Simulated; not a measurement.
# Angle-resolved view of monolayer V2O5, part 2 of 3

Wanted: the bands by layer, the work function or ionisation potential, and valence spectra of monolayer V2O5.

DFT, PBEsol+U, plane-wave PAW, default files, scalar-relativistic.

So far: Set-up; Layer-resolved bands, DOS and potential.

## Step 2: Layer-resolved bands, DOS and potential (continued)

A(k,E), middle over k along the path and E. Zero: valence-band maximum.

Ten even steps from '_' (0.1 eV⁻¹) to '@' (11.7 eV⁻¹), each cell a mean:
```
++++****++++++++++++====--======++++++++++++++++++++========
--======----::::------------==========--::----============--
****++++++**************++**++++++++++********++++++++++++**
++++**##%%%%%%@@@@@@%%%%%%##########%%%%%%%%%%%%##******####
****++++++++++++======++++++++++++++++++++++++++********++++
..::::----==============--....::::----========----::........
--::....________________..----::::..____________..::--------
____________________________________________________________
____________________________________________________________
____________________________________________________________
::::......................::::::................::....::::::
++++++****####****++++++++++++++++++****####****++++++++++++
++++****++++==++++++++++==----==++++++++====++++++++======--
++==================++++++******++++================++++++**
++++==========++++****++++**++============++++**************
++++**##########**********++++**############**++++++++++++++
++********************++************************++++++******
@@@@@@%%%%################################%%%%%%%%%%%%%%####
----========================================================
__________________________....________________________......
____________________________________________________________
____________________________________________________________
```
Columns: k along the path (Å⁻¹) from 0 to 2.46 (not evenly spaced); rows upwards: E (eV) from -6.42 to 6.12.

Peaks of A(k,E) at the labelled points: for each region the eleven nearest the zero at most, each over 6 % of that point's highest, and the highest may be left out; weight and spread sum the levels within three half widths or 0.3 eV, so near peaks share levels. Peaks of the spectral function, the first 40 of 165 rows:

```
point  weight on  E (eV)  A (1/eV)  weight near the peak  rms spread of levels (eV)
(½,0)      total   -2.66     13.77                     8                      0.181
(½,0)      total    -2.4      13.7                     8                      0.191
(½,0)      total   -2.28     14.86                     8                      0.127
(½,0)      total   -2.12     18.95                     8                      0.127
(½,0)      total   -1.74     19.18                     6                       0.09
(½,0)      total   -1.42     19.61                     8                      0.127
(½,0)      total    -1.2     13.43                    10                      0.209
(½,0)      total   -0.98     15.16                     8                      0.173
(½,0)      total   -0.92     15.33                     8                      0.173
(½,0)      total   -0.56     20.88                     8                      0.095
(½,0)      total   -0.14     13.65                     4                      0.045
(½,0)        top   -2.66     2.693                 1.378                      0.157
(½,0)        top    -2.1     4.698                 1.305                      0.072
(½,0)        top   -1.74     5.665                 1.767                      0.087
(½,0)        top   -1.54       4.1                 2.617                      0.146
(½,0)        top   -1.44     4.444                 2.386                      0.178
(½,0)        top    -1.2     3.067                 2.304                      0.209
(½,0)        top   -0.98     3.715                 1.858                      0.168
(½,0)        top    -0.7     3.161                 2.127                      0.159
(½,0)        top   -0.56     4.386                  1.68                      0.096
(½,0)        top   -0.16     2.108                 1.016                      0.164
(½,0)        top    2.68     0.594                 0.143                      0.014
(½,0)     middle   -2.66     6.712                 4.264                      0.193
(½,0)     middle    -2.4     8.727                 4.834                      0.177
(½,0)     middle   -2.28     9.019                 4.399                      0.122
(½,0)     middle   -2.12     8.634                 4.399                      0.122
(½,0)     middle   -1.74     6.384                 1.992                      0.091
(½,0)     middle    -1.4     9.328                 3.738                      0.124
(½,0)     middle    -1.2     6.395                 4.587                      0.205
(½,0)     middle   -0.92     6.844                 3.676                      0.181
(½,0)     middle   -0.58     10.12                 3.906                      0.096
(½,0)     middle   -0.14     8.278                 2.503                      0.045
(½,0)     middle    2.68     12.44                 3.154                      0.014
    Γ      total   -3.22     13.36                     6                      0.093
    Γ      total   -3.02     18.69                    12                      0.161
    Γ      total   -2.82     21.22                    12                      0.167
    Γ      total    -2.6     12.66                     6                        0.1
    Γ      total   -2.02     20.92                    10                       0.17
    Γ      total   -1.72     17.26                     8                      0.201
    Γ      total    -1.3     19.61                     6                       0.07
```

The DOS has structure finer than the step of the table below, so its rows give means over 1 eV, whole bins alone (the curve runs from -19.1 to 5.60 eV). Peaks (eV: height): total -16.1: 19.1, -15.1: 17.7, -2.0: 21.1, 4.2: 17.2; O 2p -2.7: 11.8, -2.0: 15.0, -0.7: 15.4, -0.2: 14.0; V 3d 2.8: 9.20, 3.8: 10.6, 4.2: 11.2, 4.9: 8.16; V 4p* -15.4: 0.425, -15.1: 0.461, 4.2: 0.454, 4.9: 0.434; O 2s -17.2: 5.71, -16.1: 16.7, -15.4: 13.4, -15.1: 15.3.

* holds the states left over by the projection beside any projected weight of its own. DOS against E, zero at the valence-band maximum; means over each step; values in states/eV/cell:

```
E (eV)    total    O 2p    V 3d    V 4p*     O 2s     V 4s
   -18  0.00332  2.1e-5  7.9e-5   1.4e-5  0.00253   6.7e-4
   -17     2.94  0.0217  0.0996   0.0232     2.35    0.442
   -16     10.2  0.0547   0.697    0.158     8.86    0.416
   -15     6.84  0.0342   0.555    0.181     5.89    0.165
   -14        0       0       0        0        0        0
   -13        0       0       0        0        0        0
   -12        0       0       0        0        0        0
   -11        0       0       0        0        0        0
   -10        0       0       0        0        0        0
    -9        0       0       0        0        0        0
    -8        0       0       0        0        0        0
    -7        0       0       0        0        0        0
    -6        0       0       0        0        0        0
    -5     2.20    1.61   0.494   0.0296  0.00667   0.0621
    -4     10.2    6.87    3.04    0.112   0.0225    0.176
    -3     12.2    8.51    3.39    0.128    0.127   0.0569
    -2     14.9    11.0    3.30    0.215    0.356   0.0628
    -1     13.7    12.1    1.19    0.219    0.114   0.0377
     0     6.78    6.43   0.242   0.0607   0.0337  0.00620
     1        0       0       0        0        0        0
     2    0.142  0.0134   0.125  0.00151   8.1e-4   9.0e-4
     3     4.75   0.663    3.95   0.0720   0.0462   0.0204
     4     13.5    3.71    9.17    0.339    0.295   0.0386
     5     8.83    2.71    5.53    0.299    0.262   0.0231
```

Simulated valence spectra by photon energy, shown to 13 eV, since a deeper line would dwarf them at some energies; the 100 % can be that line's tail at the edge; this run's widths, added to any smearing of the DOS itself: Gaussian 0.3 eV, Lorentzian 0.05 eV plus 0.08 an eV of depth. The intensity by binding energy, zero at the valence-band maximum; values in % of the maximum within 13 eV:

```
binding energy (eV)  21.2 eV  100 eV  150 eV  1486.7 eV  8047.8 eV
               -1.0     1.55    1.48    1.49       1.95       2.78
               -0.5     3.05    2.75    2.72       3.04       3.63
                0.0     46.7    37.2    35.5       29.9       20.0
                0.5     95.9    78.4    75.2       65.0       47.6
                1.0     86.2    74.0    71.5       62.5       47.6
                1.5     83.9    78.7    77.6       71.1       59.4
                2.0     97.0    98.0    98.2       99.1       99.5
                2.5     69.5    70.7    71.2       66.1       54.9
                3.0     75.1    77.5    78.4       70.1       52.9
                3.5     61.1    62.8    63.7       55.8       42.8
                4.0     56.8    59.4    60.5       52.4       40.7
                4.5     32.7    32.7    33.1       30.5       31.9
                5.0     12.7    12.7    12.9       12.8       14.8
                5.5     3.87    4.05    4.17       5.32       7.84
                6.0     2.04    2.25    2.37       3.91       6.87
                6.5     1.32    1.55    1.67       3.50       6.90
                7.0    0.941    1.20    1.33       3.43       7.29
                7.5    0.711   0.999    1.14       3.54       7.93
                8.0    0.559   0.884    1.04       3.79       8.79
                8.5    0.452   0.823   1.000       4.16       9.89
                9.0    0.375   0.801    1.00       4.66       11.3
                9.5    0.316   0.812    1.05       5.32       13.0
               10.0    0.270   0.856    1.13       6.19       15.3
               10.5    0.234   0.936    1.27       7.33       18.3
               11.0    0.204    1.06    1.47       8.87       22.2
               11.5        -    1.25    1.75       11.0       27.6
               12.0        -    1.54    2.18       14.0       35.3
               12.5        -    1.98    2.84       18.6       47.0
```

Maxima picked by a test of local sharpness, so broad peaks and shoulders can be missing; peaks within 0.45 eV of a curve's cut are left out. Valence peaks, by row:

```
photon energy (eV)  binding energy (eV)  height (% of the maximum within 13 eV)  main shell  its share (%)
              21.2                3.722                                   63.52        O 2p          75.94
              21.2                2.822                                   79.03        O 2p          77.85
              21.2                1.872                                     100        O 2p          82.42
              21.2               0.6722                                   99.49        O 2p          95.07
               100                15.82                                   29.83        O 2s          84.76
               100                3.722                                   65.77        O 2p          54.62
               100                2.822                                   81.31        O 2p          57.41
               100                1.922                                     100        O 2p          63.27
               100               0.6722                                   82.16        O 2p          87.67
               150                15.82                                   43.84        O 2s          88.62
               150                3.722                                   66.81        O 2p          50.97
               150                2.822                                   82.07        O 2p          53.47
               150                1.922                                     100        O 2p          58.96
               150               0.6722                                      79        O 2p          85.58
              1487                15.92                                   303.4        O 2s          97.39
              1487                3.722                                   57.81        O 2p          45.86
              1487                2.822                                   73.27        O 2p           45.9
              1487                1.972                                     100        O 2p          43.63
              1487               0.6722                                    68.8        O 2p          75.06
              8048                15.92                                   769.7        O 2s          96.32
              8048                3.672                                    43.7        V 4s          30.99
              8048                2.822                                    54.7        O 2s           42.1
              8048                1.972                                     100        O 2s          61.56
              8048               0.6722                                   51.36        O 2p          48.13
```

From the valence-band maximum. Planar mean, electrostatic potential against z:

```
z (Å)  planar mean, electrostatic potential (eV)
    0                                       8.77
    1                                       8.77
    2                                       8.77
    3                                       8.77
    4                                       8.77
    5                                       8.77
    6                                       8.76
    7                                       7.80
    8                                       4.49
    9                                      -2.10
   10                                      -7.55
   11                                       2.04
   12                                       4.89
   13                                       8.60
   14                                       8.77
   15                                       8.77
   16                                       8.77
   17                                       8.77
   18                                       8.77
   19                                       8.77
```

Shapes are the site's partial DOS without matrix elements, which overweights lines from ligand s bands. The intensity by emission energy less the core level's binding energy, zero at the valence-band maximum; read off at these points; values in % of the unpolarised maximum:

```
emission energy less the core level's binding energy (eV)     O K  O K, E along x  O K, E along y  O K, E along z  V L-alpha
                                                    -19.0  0.0999          0.0989          0.0980           0.103       1.19
                                                    -18.0   0.150           0.145           0.143           0.162       2.54
                                                    -17.0   0.265           0.252           0.237           0.305       6.46
                                                    -16.0   0.365           0.309           0.282           0.504       12.4
                                                    -15.0   0.312           0.236           0.215           0.485       10.4
                                                    -14.0   0.217           0.198           0.192           0.262       3.94
                                                    -13.0   0.210           0.212           0.211           0.208       1.73
                                                    -12.0   0.242           0.252           0.253           0.220       1.11
                                                    -11.0   0.297           0.315           0.319           0.258      0.916
                                                    -10.0   0.385           0.413           0.419           0.323      0.911
                                                     -9.0   0.527           0.573           0.581           0.427       1.06
                                                     -8.0   0.777           0.861           0.871           0.600       1.42
                                                     -7.0    1.30            1.49            1.49           0.926       2.26
                                                     -6.0    2.94            3.65            3.44            1.73       4.91
                                                     -5.0    15.8            22.3            19.2            6.04       23.1
                                                     -4.0    48.4            52.8            68.7            23.8       78.1
                                                     -3.0    66.9            63.7            60.6            76.3       99.0
                                                     -2.0    86.1            84.6            69.7             104       96.2
                                                     -1.0    96.3            88.3            95.7             105       45.4
                                                     -0.7    99.9            91.8            95.2             113       33.7
                                                      0.0    55.4            52.4            51.6            62.3       13.0
                                                      1.0    3.76            3.60            3.59            4.08       2.62
```

Sums over each group's atoms; left-over states aren't shared out by site. Site centres, by row:

```
  group  element  shell  occupied states  centre of occupied part (eV)  centre up to the window's top (eV)
layer 1        O     2s             3.63                        -14.51                              -14.39
layer 1        O     2p            8.811                        -1.592                             -0.4984
layer 2        O     2s            10.51                        -15.99                              -14.93
layer 2        O     2p            29.01                        -2.333                              -1.643
layer 2        V     4s            1.426                        -12.73                              -11.79
layer 2        V     3d               13                        -4.105                              0.7712
layer 3        O     2s             3.63                        -14.51                              -14.39
layer 3        O     2p            8.811                        -1.592                             -0.4984
```

Window up to 5.6 eV. Shell moments, by row:

```
element  shell  occupied states an atom  centre of occupied part (eV)  rms width of occupied part (eV)  centre up to the window's top (eV)  rms width up to the window's top (eV)
      O     2s                    1.777                        -15.38                            2.704                              -14.72                                  4.454
      O     2p                    4.663                        -2.053                            1.481                              -1.184                                  2.598
      V     4s                   0.3565                        -12.73                            5.947                              -11.79                                  6.943
      V    4p*                   0.2816                        -6.465                            6.436                              -2.175                                    7.3
      V     3d                    3.251                        -4.105                            4.104                              0.7712                                  4.826
```

Recipe: projected DOS times atomic cross section and asymmetry factor (unpolarised light, 54.7° from the beam), occupied states only, Fermi edge at 20 K, a Lorentzian width of 0.05 eV growing by 0.08 eV per eV of binding energy, and a resolution of 0.3 eV. Each atom is damped by exp[−depth/(λ cos θ)], θ = 30° from the normal, λ from the universal curve. Curves are cut 10 eV under the photon energy, above any shell that the free atom's threshold puts out of reach, or at the lower edge of the window: 11.2 eV at 21.2 eV, 19.1 eV at 100 eV, 19.1 eV at 150 eV, 19.1 eV at 1486.7 eV and 19.1 eV at 8047.8 eV. A star in tables and legends marks shells that hold the states left over by the projection (0.5 % of the filled ones), a stand-in for orbitals that the files don't project on. Matrix elements of the solid and inelastic losses aren't modelled, nor non-dipole terms, which matter above 3 keV.

Share of each shell in the spectrum's area (%), by photon energy:

```
shell  21.2 eV  100 eV  150 eV  1486.7 eV  8047.8 eV
 O 2s      0.0    18.5    26.0       76.1       90.1
 O 2p     84.6    53.7    46.2       13.6        3.1
 V 4s      0.0     0.1     0.2        1.6        5.4
 V 3d     15.4    27.6    27.5        8.4        1.2
```

Cross sections used, in Mb an electron:

```
shell  21.2 eV  100 eV  150 eV  1486.7 eV  8047.8 eV
 O 2s        -    0.26    0.15     9.4e-4     7.3e-6
 O 2p      2.7    0.29   0.098     6.3e-5     9.4e-8
 V 4s    0.075   0.024   0.013     2.5e-4     5.5e-6
 V 3d      2.0    0.54    0.22     1.4e-4     1.3e-7
```

Regions along c: top from 11.1 to 16.1 Å, middle from 8.9 to 10.7 Å.

The largest force component on a free atom is 0.018 eV/Å, so the atoms are at rest for these settings too. The starting moments died away, so the state found is non-magnetic.

Cost of the run (SCF, states at listed k-points and DOS, PBEsol+U, spin-polarised, V2O5, 14 atoms, k-mesh 4×4×1, cutoff 420 eV): 52 s of wall time on 8 threads of Arm Neoverse V2, shared host.

[end of part 2 of 3]

[Logs are printed without paths, hosts, clocks, repeated set-up lines and the standing remarks that a program may print on its own settings, such as how far it seeks lower states.]

[Hosts, paths, dates, database ids (printed as entryN), source tags and the programs' standing remarks are cut or masked in the printed files.]

[Maps of the electrostatic potential energy from the program leave out the sawtooth potential of an applied field or a dipole correction, so their vacuum need not be flat; work functions include it.]
